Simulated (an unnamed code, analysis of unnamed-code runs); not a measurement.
**LiF (Fm-3m):In_Li, thermodynamic levels from a 64-atom cell**

Wanted: the transition levels of a substitutional impurity in LiF (Fm-3m), from a cell of 64 host atoms with 1 Li taken out and 1 In put in.

Main program and level: unnamed code; place-levels on PBE runs: charge-transition levels and formation energies with image-charge correction and potential alignment at the atomic sites.

Most raw output is cut from this account.

## 1. Starting point

The cell holds 64 atoms: 31 Li, 32 F and 1 In. Its edges and angles: a = 8.135 Å, b = 8.135 Å, c = 8.135 Å, α = 90.0°, β = 90.0°, γ = 90.0°. It derives from LiF (space group Fm-3m). Nearest the centre at fractional (0.500, 0.500, 0.500): In57 at 0.00 Å, F31 at 2.03 Å, F61 at 2.03 Å, F53 at 2.03 Å, F63 at 2.03 Å, F62 at 2.03 Å, F46 at 2.03 Å, Li12 at 2.88 Å.

Coordinates:

```xyz
64
Lattice="8.1350 0.0000 0.0000 0.0000 8.1350 0.0000 0.0000 0.0000 8.1350" Properties=species:S:1:pos:R:3 pbc="T T T"
Li    0.0000    0.0000    0.0000
Li    0.0000    2.0337    2.0337
Li    2.0337    0.0000    2.0337
Li    2.0337    2.0337    0.0000
F     0.0000    0.0000    2.0337
F     0.0000    2.0337    0.0000
F     2.0337    0.0000    0.0000
F     2.0337    2.0337    2.0337
Li    0.0000    0.0000    4.0675
Li    0.0000    2.0337    6.1012
Li    2.0337    0.0000    6.1012
Li    2.0337    2.0337    4.0675
F     0.0000    0.0000    6.1012
F     0.0000    2.0337    4.0675
F     2.0337    0.0000    4.0675
F     2.0337    2.0337    6.1012
Li    0.0000    4.0675    0.0000
Li    0.0000    6.1012    2.0337
Li    2.0337    4.0675    2.0337
Li    2.0337    6.1012    0.0000
F     0.0000    4.0675    2.0337
F     0.0000    6.1012    0.0000
F     2.0337    4.0675    0.0000
F     2.0337    6.1012    2.0337
Li    0.0000    4.0675    4.0675
Li    0.0000    6.1012    6.1012
Li    2.0337    4.0675    6.1012
Li    2.0337    6.1012    4.0675
F     0.0000    4.0675    6.1012
F     0.0000    6.1012    4.0675
F     2.0337    4.0675    4.0675
F     2.0337    6.1012    6.1012
Li    4.0675    0.0000    0.0000
Li    4.0675    2.0337    2.0337
Li    6.1012    0.0000    2.0337
Li    6.1012    2.0337    0.0000
F     4.0675    0.0000    2.0337
F     4.0675    2.0337    0.0000
F     6.1012    0.0000    0.0000
F     6.1012    2.0337    2.0337
Li    4.0675    0.0000    4.0675
Li    4.0675    2.0337    6.1012
Li    6.1012    0.0000    6.1012
Li    6.1012    2.0337    4.0675
F     4.0675    0.0000    6.1012
F     4.0675    2.0337    4.0675
F     6.1012    0.0000    4.0675
F     6.1012    2.0337    6.1012
Li    4.0675    4.0675    0.0000
Li    4.0675    6.1012    2.0337
Li    6.1012    4.0675    2.0337
Li    6.1012    6.1012    0.0000
F     4.0675    4.0675    2.0337
F     4.0675    6.1012    0.0000
F     6.1012    4.0675    0.0000
F     6.1012    6.1012    2.0337
In    4.0675    4.0675    4.0675
Li    4.0675    6.1012    6.1012
Li    6.1012    4.0675    6.1012
Li    6.1012    6.1012    4.0675
F     4.0675    4.0675    6.1012
F     4.0675    6.1012    4.0675
F     6.1012    4.0675    4.0675
F     6.1012    6.1012    6.1012
```

Screening for the image-charge correction: ε∞ = 2.05, ε0 = 11.08, from a response run on this crystal (DFPT, PBE) at that run's own cell.

The cell's shortest repeat is 8.1 Å.

## 2. Charge states

A transition level is the Fermi level at which two charge states cost the same, so each charge needs its own total energy, at its own relaxed structure.

Random displacements of about 0.05 Å break the site symmetry at the start, so that the relaxation can reach a distorted minimum if there is one. Forces are taken at the zone centre alone. The cell holds 1 electron fewer than the neutral one, with a uniform background that keeps it neutral on the whole. The electron count is odd, so at least one spin is unpaired; this run locks the moment at 1 μB.

The sampling was tested on the host first: at the k-points planned (1x1x1 Gamma-centred) its energy lies 0.003 eV an atom from the dense-mesh value, under the bound of 0.02 eV set for this test; that bounds the host's error, not the defect's.

One state's input; the others differ in charge, spin, start and seed, and in occupations where the table says so.

qp1_M1.relax_smeared/input.yaml reads:

```yaml
crystal:
  lattice:
    - [4.06748282, 0.0, 0.0]
    - [0.0, 4.06748282, 0.0]
    - [0.0, 0.0, 4.06748282]
  atoms:
    - { symbol: Li, position: [0.0, 0.0, 0.0] }
    - { symbol: Li, position: [0.0, 0.5, 0.5] }
    - { symbol: Li, position: [0.5, 0.0, 0.5] }
    - { symbol: Li, position: [0.5, 0.5, 0.0] }
    - { symbol: F, position: [0.0, 0.0, 0.5] }
    - { symbol: F, position: [0.0, 0.5, 0.0] }
    - { symbol: F, position: [0.5, 0.0, 0.0] }
    - { symbol: F, position: [0.5, 0.5, 0.5] }
  supercell: [2, 2, 2]
  defects: [{ substitution: { at: 56, symbol: In } }]
total_charge: 1
basis:
  ecutwfc: 420
  xc_grid: 2
hamiltonian:
  xc: pbe
kpoints:
  mp_grid: { grid: [1, 1, 1] }
magnetization:
  spin_polarized: true
  initial_magnetization: 1
  spin_locking: { lock_magnetization: hard }
scf:
  occupations: { method: fermi_dirac, width: 0.01 }
  max_iter: 60
output:
  forces: true
  charged_corrections: { epsilon: 2.05, static_epsilon: 11.08 }
relax:
  f_tol: 0.01
  max_steps: 80
  random_displacement: { amplitude: 0.05, seed: 3118 }
checkpoint:
  write: "../qp1_M1.relax_smeared.run"
  compress: false
  write_wavefunctions: true
  write_every: 100000
```

Launch:

```
dft run input.yaml --threads 4 --pin off --max-ram 7536MiB --backend cpu --events-out ev --progress --plain --runs-dir out
```

The run of this state that the levels use, under PBE:

qp1_M1.point/input.yaml reads:

```yaml
crystal:
  checkpoint: "../qp1_M1.relax_smeared.run"
  host: checkpoint
total_charge: 1
basis:
  ecutwfc: 420
  xc_grid: 2
hamiltonian:
  xc: pbe
kpoints:
  mp_grid: { grid: [1, 1, 1] }
magnetization:
  spin_polarized: true
  initial_magnetization: 1
  spin_locking: { lock_magnetization: hard }
scf:
  occupations: { method: fermi_dirac, width: 0.01 }
  max_iter: 60
output:
  forces: true
  eigenvalues: true
  charged_corrections:
    epsilon: 2.05
    static_epsilon: 11.08
    defect_position: [0.5, 0.5, 0.5]
  eigenstates: { localisation: true }
  populations: true
  efg: {}
  band_densities: [{ bands: [v1, v1] }, { bands: [c1, c1] }]
  write_density: true
  write_potential: true
  volumetric_format: npy
checkpoint:
  read: "../qp1_M1.relax_smeared.run"
  write: "../qp1_M1.point.run"
  compress: false
  write_wavefunctions: false
  write_every: 100000
```

Relaxations under PBE at the zone centre alone; times on 4 threads of Arm Neoverse V2, shared host:

```
charge  moment (μB)  occupations    outcome  steps  largest displacement against the far atoms (Å)  time
     0            0  fermi-dirac  converged      8                                            0.48  18 s
    +1            1  fermi-dirac  converged      5                                            0.19  22 s
```

Single points under PBE at the zone centre alone; times on 4 threads of Arm Neoverse V2, shared host:

```csv
charge,moment (μB),occupations,outcome,time
0,0,fermi-dirac,converged,2.3 s
+1,1,fermi-dirac,converged,10 s
```

Distances (Å) from In57 to the nearest atoms after relaxation with PBE:

| charge | moment (μB) | 1. | 2. | 3. | 4. | 5. | 6. |
| --- | --- | --- | --- | --- | --- | --- | --- |
| 0 | 0 | F 2.35 | F 2.35 | F 2.35 | F 2.37 | F 2.37 | F 2.37 |
| +1 | 1 | F 2.22 | F 2.22 | F 2.22 | F 2.22 | F 2.22 | F 2.22 |

## 3. Placing the levels, PBE

A charged cell interacts with its images and the background, and its potential has another zero than the host's. place-levels removes the first by a point-charge model, screened by the static dielectric constant since the ions have relaxed around the charge, and the second by comparing potentials at atoms far from the defect.

The host is a run of the defect-free crystal in the same cutoffs, grids and k-points, so that basis and sampling errors cancel in part in the differences. The host is run in a cell of 8 atoms on a matching mesh. Its band edges are searched through the zone by a band path, so the gap is smaller than, or equal to, that on the mesh. Chemical potentials are energies per atom of Li (bcc) and In (body-centred tetragonal), run with the same functional and cutoff.

levels.point.yaml reads:

```yaml
host:
  run: host.point.run
states: [q0.point.run, qp1_M1.point.run]
geometry_from:
  q0.point.run: q0.relax_smeared.run
  qp1_M1.point.run: qp1_M1.relax_smeared.run
chemical_potentials:
  Li:
    energy: -204.685469
    dataset: "<sha256 of the dataset>"
  In:
    energy: -5597.845735
    dataset: "<sha256 of the dataset>"
epsilon: 2.05
static_epsilon: 11.08
vertical:
  - { from: qp1_M1.point.run, to: qp1_M1.point_neutral.run }
```

Launch:

```
dft place-levels levels.point.yaml -- --threads 4 --pin off --max-ram 7536MiB
```

The job ended after 0.18 s (4 threads of Arm Neoverse V2, shared host).

Levels between the charges placed, in eV above the valence top:

```csv
,gap (eV),(+1/0)
PBE,8.83,4.45
```

Corrections by state:

```
charge  moment (μB)  image terms and alignment (eV)  band filling (eV)  ε used  over the lowest of its charge, as the program ranks them, band filling apart (eV)
    +1          1.0                           0.781                  -   11.08                                                                              0.000
     0          0.0                           0.000                  -       -                                                                              0.000
```

The charged structures listed were also run neutral, and place-levels reads from each pair, by the potential or the spins, how wide the charge is by which they differ; that can be the carrier of either run.

```csv
charge,rms radius (Å),spread where it is widest against the cell (Å),wide from (Å),reading
+1,2.0,1.14,1.41,narrow
```

The neutral runs of these pairs need not share the spin of the lowest neutral state, and very wide values only mean spread over the cell.

From the program's caveats on the states, each cut to its opening words:

- charge +1 (1 μB), 0: its only k-point is the zone centre, where a defect's energies can be off by tenths of an eV or more
- charge +1 (1 μB): its alignment with the host at atomic sites is doubtful: the mean over the far sites moves by -0.0588 eV from their farther parts to their nearer, more than [...]
- charge +1 (1 μB): flagged: stability check not made
- charge 0: its alignment with the host at atomic sites is doubtful: the mean over the far sites moves by -0.0838 eV from their farther parts to their nearer, more than [...]
- charge 0: the far atoms show a dipole or second moment of the defect's charge, for which the correction takes or leaves out 0.162 eV: further moments aren't read, and [...]

The host's formation energy from the elements is -2.946 eV per atom; it sets how far the chemical potentials can move.

Limit set by the element alone; other compounds of these elements are not counted. Chemical potentials from the elements' reference states: F 0.00 eV, Li -5.89 eV, In 0.00 eV. Formation energies (F-rich), with the Fermi level at the valence top and at the conduction bottom (gap 8.83 eV):

| charge | at valence top (eV) | at conduction bottom (eV) | correction included (eV) |
| --- | --- | --- | --- |
| +1 | -4.09 | 4.74 | 0.78 |
| 0 | 0.37 | 0.37 | 0.00 |

```tsv
Fermi level (eV)	lowest formation energy (eV)
0.00	-4.09
0.80	-3.29
1.60	-2.48
2.41	-1.68
3.21	-0.88
4.01	-0.08
4.82	0.37
5.62	0.37
6.42	0.37
7.22	0.37
8.03	0.37
8.83	0.37
```

Limit set by the element alone; other compounds of these elements are not counted. Chemical potentials from the elements' reference states: Li 0.00 eV, F -5.89 eV, In 0.00 eV. Formation energies (Li-rich), with the Fermi level at the valence top and at the conduction bottom (gap 8.83 eV):

```
charge  at valence top (eV)  at conduction bottom (eV)  correction included (eV)
    +1                 1.80                      10.63                      0.78
     0                 6.26                       6.26                      0.00
```

```json
{"Fermi level (eV)": "0.00", "lowest formation energy (eV)": "1.80"}
{"Fermi level (eV)": "0.80", "lowest formation energy (eV)": "2.61"}
{"Fermi level (eV)": "1.60", "lowest formation energy (eV)": "3.41"}
{"Fermi level (eV)": "2.41", "lowest formation energy (eV)": "4.21"}
{"Fermi level (eV)": "3.21", "lowest formation energy (eV)": "5.01"}
{"Fermi level (eV)": "4.01", "lowest formation energy (eV)": "5.81"}
{"Fermi level (eV)": "4.82", "lowest formation energy (eV)": "6.26"}
{"Fermi level (eV)": "5.62", "lowest formation energy (eV)": "6.26"}
{"Fermi level (eV)": "6.42", "lowest formation energy (eV)": "6.26"}
{"Fermi level (eV)": "7.22", "lowest formation energy (eV)": "6.26"}
{"Fermi level (eV)": "8.03", "lowest formation energy (eV)": "6.26"}
{"Fermi level (eV)": "8.83", "lowest formation energy (eV)": "6.26"}
```

## 4. A changed set-up

A choice is tested by changing it alone.

levels.try0.yaml is levels.point.yaml with these lines changed:

```diff
-epsilon: 2.05
-static_epsilon: 11.08
+epsilon: 500.0
+static_epsilon: 500.0
```

Launch:

```
dft place-levels levels.try0.yaml -- --threads 4 --pin off --max-ram 7536MiB
```

Wall time 0.18 s (4 threads of Arm Neoverse V2, shared host).

The change: a very large dielectric constant, which removes the point-charge term and changes the alignment.

Levels in eV above the valence top; the changed ones are not the defect's:

|  | gap (eV) | (+1/0) |
| --- | --- | --- |
| changed | 8.83 | 4.60 |
| as set up | 8.83 | 4.45 |

The largest shift is 0.15 eV.

## 5. Another choice

The levels are placed again with one choice changed, to see how much they rest on it.

levels.try1.yaml is levels.point.yaml with these lines changed:

```diff
-epsilon: 2.05
-static_epsilon: 11.08
+epsilon: 1.0001
+static_epsilon: 1.0001
```

Launch:

```
dft place-levels levels.try1.yaml -- --threads 4 --pin off --max-ram 7536MiB
```

The job ended after 0.17 s (4 threads of Arm Neoverse V2, shared host).

The change: no screening of the image charge.

Levels in eV above the valence top; the changed ones are not the defect's:

|  | gap (eV) | (+1/0) |
| --- | --- | --- |
| changed | 8.83 | 2.94 |
| as set up | 8.83 | 4.45 |

The largest shift is 1.52 eV.

## 6. Results

- gap of the host: 8.83 eV (PBE)
- level (plus 1/0): 4.45 eV above the valence top
- lowest of the charges placed, just above the valence top (0.02 eV): +1
- lowest of the charges placed, just below the conduction bottom (0.02 eV): 0
- lowest formation energy at mid-gap of the charges run, F-rich: 0.33 eV
- lowest formation energy at mid-gap of the charges run, Li-rich: 6.22 eV

In words: Of the charges placed (0 and +1), the lowest changes at 4.45 eV (+1/0) above the valence top, in a gap of 8.83 eV. Charges above +1 and below 0 were not placed, so these runs say nothing of levels that involve them. States placed: +1 at 1 μB; 0 at 0 μB. Other spin states or structures, where not listed, weren't placed. In is taken at its element; compounds, which aren't counted here, bound the chemical potentials and would shift these formation energies. The program doubts the alignment of potentials for at least one state, a sign that the cell is small. Keep in mind: sampling at the zone centre alone can move energies of charged and open-shell states by tenths of an eV or more in cells of this size; the images are only 8.1 Å apart; PBE makes the gap too small and tends to spread out bound carriers; where a gas molecule sets a chemical potential or the host's formation energy, its binding is uncorrected; spin–orbit coupling, which can matter with heavy atoms, is left out.

[Logs are printed without paths, hosts, clocks, repeated set-up lines and the standing remarks that a program may print on its own settings, such as how far it seeks lower states.]

[Hosts, paths, dates, database ids (printed as entryN), source tags and the programs' standing remarks are cut or masked in the printed files.]

[Where a table of states has a column of steps, it counts the stored structures, which are thinned; the runs took as many ionic steps or more.]

[A defect's name tells the site on which it was built; relaxed atoms can leave that site.]

[For some hosts the program warned that the k-mesh of the response run may be too coarse for force constants and the static dielectric constant; such warnings are not shown here.]
